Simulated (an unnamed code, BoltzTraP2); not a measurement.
# Carriers in SrC2, part 2 of 4

Wanted: the gap, valleys, effective masses and constant-relaxation-time transport of SrC2.

unnamed code; DFT PBEsol, scalar-relativistic, plane waves, PAW.

So far, gap on the ground-state mesh (eV): step 2 (a first look on a coarse mesh) 1.82; step 3 (relaxing the atoms, k-mesh 10×10×10, smearing width 0.02 eV) 1.55.

**5. Locating the extrema**

An extremum need not lie on a mesh point. Small steps around each candidate give slope and curvature, and a Newton step moves towards the true extremum.

The input, input.yaml:

```yaml
crystal:
  lattice:
    - [-2.05715, 2.05715, 3.383]
    - [2.05715, -2.05715, 3.383]
    - [2.05715, 2.05715, -3.383]
  atoms:
    - { symbol: Sr, position: [0.0, 0.0, 0.0] }
    - { symbol: C, position: [0.4068024985, 0.4068024985, 0.0] }
    - { symbol: C, position: [0.5931975015, 0.5931975015, 0.0] }
kpoints:
  mp_grid: { grid: [10, 10, 10] }
hamiltonian:
  xc: pbesol
scf:
  occupations: { method: gaussian, width: 0.01 }
  n_extra_bands: 9
output:
  eigenvalues: true
  eigenstates:
    kpoints:
      - [0.375, 0.375, -0.375]
      - [0.356712963, 0.393287037, -0.356712963]
      - [0.393287037, 0.356712963, -0.356712963]
      - [0.405073182, 0.405073182, -0.405073182]
      - [0.375, 0.375, -0.349138224]
      - [0.349138224, 0.400861776, -0.375]
      - [0.383334063, 0.409195839, -0.383334063]
      - [0.340804161, 0.366665937, -0.340804161]
      - [0.409195839, 0.383334063, -0.383334063]
      - [0.366665937, 0.340804161, -0.340804161]
      - [0.393287037, 0.356712963, -0.393287037]
      - [0.356712963, 0.393287037, -0.393287037]
      - [0.344926818, 0.344926818, -0.344926818]
      - [0.375, 0.375, -0.400861776]
      - [0.400861776, 0.349138224, -0.375]
      - [0.366665937, 0.340804161, -0.366665937]
      - [0.409195839, 0.383334063, -0.409195839]
      - [0.340804161, 0.366665937, -0.366665937]
      - [0.383334063, 0.409195839, -0.409195839]
checkpoint:
  read: start.run
  write: ck
  compress: false
  write_wavefunctions: false
  write_every: 100000
```

On the command line:

```bash
> dft run input.yaml --threads 2 --pin off --max-ram 5120MiB --backend cpu --events-out ev --progress --plain --runs-dir out
```

Numbers of over 12 decimals in the logs are rounded to 6 here.

Output:

```text
[...]
Crystal: 3 atoms, lattice volume = 57.266 Å³
Basis set: ecut = 420 eV, 1143 PW (Γ)
Bands: 18, of which v1, the nominal top of the filled ones, is band 9 counted from 1 (8 counted from 0)
Symmetry: 16 space group operations
[...]
k-points: 102 of 1000
[...]
SCF iter   6: F=-3985.301200 eV  HF=-3985.301200 eV  |F-HF|=8.87e-11  |Δ(HF+E_count)|=  5.82e-11  Δρ=7.98e-7  dr2=1.77e-10  ethr=2.07e-12  ⟨swp⟩=1.1  Hψ=4109  notcnv=0
SCF 1 converged in 6 iterations: F = -3985.301200 eV  dr2 = 1.77e-10
[...]
SCF converged after 6 iterations
Free energy (F): -3985.301200 eV
[...]
Internal energy: -3985.301200 eV  (E = F + TS)
E sigma→0 (E₀):  -3985.301200 eV
Fermi energy:    5.392399 eV
[...]
--- Band table (eV; the first three rows and the last of 102) ---
  k-point 0: bands = [... 5 lower, 2.2917, 2.4390, 3.7731, 3.7731, 8.0507, 8.0507, 9.1918, 9.8623, ... 5 higher]
  k-point 1: bands = [... 5 lower, 2.2151, 2.3927, 3.6000, 3.7129, 7.7868, 8.4211, 9.5432, 10.2090, ... 5 higher]
  k-point 2: bands = [... 5 lower, 2.0576, 2.2500, 3.4793, 3.5931, 7.2203, 9.4092, 10.4826, 10.7682, ... 5 higher]
  k-point 101: bands = [... 5 lower, 0.9697, 3.3936, 3.3936, 4.5827, 7.9084, 10.4911, 11.5142, 11.5142, ... 5 higher]
```

The job ended after 2.2 s (2 threads of AMD EPYC 7R43, shared host; peak memory 0.41 GiB; 4.2 s of CPU time).

**6. Locating the extrema**

input.yaml, the sections that differ from step 5:

```yaml
output:
  eigenvalues: true
  eigenstates:
    kpoints:
      - [0.381449874, 0.381449874, -0.381449874]
      - [0.375354195, 0.387545553, -0.375354195]
      - [0.387545553, 0.375354195, -0.375354195]
      - [0.391474268, 0.391474268, -0.391474268]
      - [0.381449874, 0.381449874, -0.372829282]
      - [0.372829282, 0.390070466, -0.381449874]
      - [0.384227895, 0.392848487, -0.384227895]
      - [0.370051261, 0.378671853, -0.370051261]
      - [0.392848487, 0.384227895, -0.384227895]
      - [0.378671853, 0.370051261, -0.370051261]
      - [0.387545553, 0.375354195, -0.387545553]
      - [0.375354195, 0.387545553, -0.387545553]
      - [0.37142548, 0.37142548, -0.37142548]
      - [0.381449874, 0.381449874, -0.390070466]
      - [0.390070466, 0.372829282, -0.381449874]
      - [0.378671853, 0.370051261, -0.378671853]
      - [0.392848487, 0.384227895, -0.392848487]
      - [0.370051261, 0.378671853, -0.378671853]
      - [0.384227895, 0.392848487, -0.392848487]
# crystal, kpoints, hamiltonian, scf, checkpoint: as in step 5
```

Output:

```text
[...]
Crystal: 3 atoms, lattice volume = 57.266 Å³
Basis set: ecut = 420 eV, 1143 PW (Γ)
Bands: 18, of which v1, the nominal top of the filled ones, is band 9 counted from 1 (8 counted from 0)
Symmetry: 16 space group operations
[...]
k-points: 102 of 1000
[...]
--- Band table (eV; the first three rows and the last of 102) ---
  k-point 0: bands = [... 5 lower, 2.2917, 2.4390, 3.7731, 3.7731, 8.0507, 8.0507, 9.1918, 9.8623, ... 5 higher]
  k-point 1: bands = [... 5 lower, 2.2151, 2.3927, 3.6000, 3.7129, 7.7868, 8.4211, 9.5432, 10.2090, ... 5 higher]
  k-point 2: bands = [... 5 lower, 2.0576, 2.2500, 3.4793, 3.5931, 7.2203, 9.4092, 10.4826, 10.7682, ... 5 higher]
  k-point 101: bands = [... 5 lower, 0.9697, 3.3936, 3.3936, 4.5827, 7.9084, 10.4911, 11.5142, 11.5142, ... 5 higher]
[key lines of the parts left out:]
SCF converged after 6 iterations
Free energy (F): -3985.301200 eV
Fermi energy:    5.392399 eV
```

The job ended after 2.4 s (2 threads; peak memory 0.41 GiB; 4.4 s of CPU time).

**7. Curvature at the band edges**

Central differences along 13 directions give the curvature at each extremum. Two step lengths are used, which the caption names.

input.yaml, the sections that differ from step 6:

```yaml
output:
  eigenvalues: true
  eigenstates:
    kpoints:
      - [0.0, 0.0, -0.5]
      - [-0.002619245, 0.002619245, -0.497380755]
      - [0.002619245, -0.002619245, -0.497380755]
      - [0.004307369, 0.004307369, -0.504307369]
      - [0.0, 0.0, -0.496295829]
      - [-0.003704171, 0.003704171, -0.5]
      - [0.001193684, 0.004897856, -0.501193684]
      - [-0.004897856, -0.001193684, -0.495102144]
      [... 151 more points cut here ...]
# crystal, kpoints, hamiltonian, scf, checkpoint: as in step 6
```

Output:

```text
[...]
Crystal: 3 atoms, lattice volume = 57.266 Å³
Basis set: ecut = 420 eV, 1143 PW (Γ)
Bands: 18, of which v1, the nominal top of the filled ones, is band 9 counted from 1 (8 counted from 0)
Symmetry: 16 space group operations
[...]
k-points: 102 of 1000
[...]
SCF iter   6: F=-3985.301200 eV  HF=-3985.301200 eV  |F-HF|=8.87e-11  |Δ(HF+E_count)|=  5.82e-11  Δρ=7.98e-7  dr2=1.77e-10  ethr=2.07e-12  ⟨swp⟩=1.1  Hψ=4109  notcnv=0
SCF 1 converged in 6 iterations: F = -3985.301200 eV  dr2 = 1.77e-10
[...]
SCF converged after 6 iterations
Free energy (F): -3985.301200 eV
[...]
Internal energy: -3985.301200 eV  (E = F + TS)
E sigma→0 (E₀):  -3985.301200 eV
Fermi energy:    5.392399 eV
[...]
--- Band table (eV; the first three rows and the last of 102) ---
  k-point 0: bands = [... 5 lower, 2.2917, 2.4390, 3.7731, 3.7731, 8.0507, 8.0507, 9.1918, 9.8623, ... 5 higher]
  k-point 1: bands = [... 5 lower, 2.2151, 2.3927, 3.6000, 3.7129, 7.7868, 8.4211, 9.5432, 10.2090, ... 5 higher]
  k-point 2: bands = [... 5 lower, 2.0576, 2.2500, 3.4793, 3.5931, 7.2203, 9.4092, 10.4826, 10.7682, ... 5 higher]
  k-point 101: bands = [... 5 lower, 0.9697, 3.3936, 3.3936, 4.5827, 7.9084, 10.4911, 11.5142, 11.5142, ... 5 higher]
```

Run time: 4 s. Hardware: 2 threads; peak memory 0.39 GiB.

Numbers from this step:

| Quantity | Value |
| --- | --- |
| gap | 1.545 eV |
| least direct gap at the extrema | 2.364 eV |

Principal masses from central differences at 0.008 and 0.03 1/Å; none where several bands meet, where no mass tensor could be fitted or where the gap at the point is too small for a parabola. Band extrema:

```
      band     point      k1      k2       k3  valleys in the zone  degeneracy  E - E_VBM (eV)  direct gap there (eV)  m1 (m_e)  m2 (m_e)  m3 (m_e)  DOS mass of one valley (m_e)  conductivity mass (m_e)  non-parabolicity (1/eV)
conduction         X       0       0     -0.5                    2           1           1.545                  2.364     0.349     0.366      1.36                         0.558                    0.474                        -
   valence  Γ-M 0.76  0.3812  0.3812  -0.3812                    2           1               0                  3.415      1.32      3.81      3.81                          2.67                     2.33                        -
   valence         P    0.25    0.25     0.25                    2           1         -0.1132                  3.489     0.554      3.67      3.67                          1.96                     1.28                        -
```

Cartesian directions of the cell. Directional masses, by row:

```
      band     point  branch from the edge  offset from the edge (eV)  m along 100 (m_e)  m along 010 (m_e)  m along 001 (m_e)  m along 110 (m_e)  m along 101 (m_e)  m along 011 (m_e)  m along 111 (m_e)
conduction         X                     1                          0              0.577              0.577               0.35               1.36              0.435              0.435              0.693
   valence  Γ-M 0.76                     1                          0               3.83               3.83               1.31               3.71               1.96               1.96               2.35
   valence         P                     1                          0               3.81               3.81              0.571               4.12              0.951              0.951               1.25
```

The band alignment (eV, zero at the valence-band maximum):

```
                  energy (eV)
    conduction X         1.54
valence Γ-M 0.76         0.00
       valence P        -0.11
```

The refined gap is 1.545 eV, 3 meV under the value on the ground-state mesh, which misses an extremum.

(Part 2 of 4 ends here.)

[Launcher and loader lines and one remark on files are left out of these logs.]

[Logs are printed without paths, hosts, clocks, repeated set-up lines and the standing remarks that a program may print on its own settings, such as how far it seeks lower states.]

[Hosts, paths, dates, database ids (printed as entryN), source tags and the programs' standing remarks are cut or masked in the printed files.]
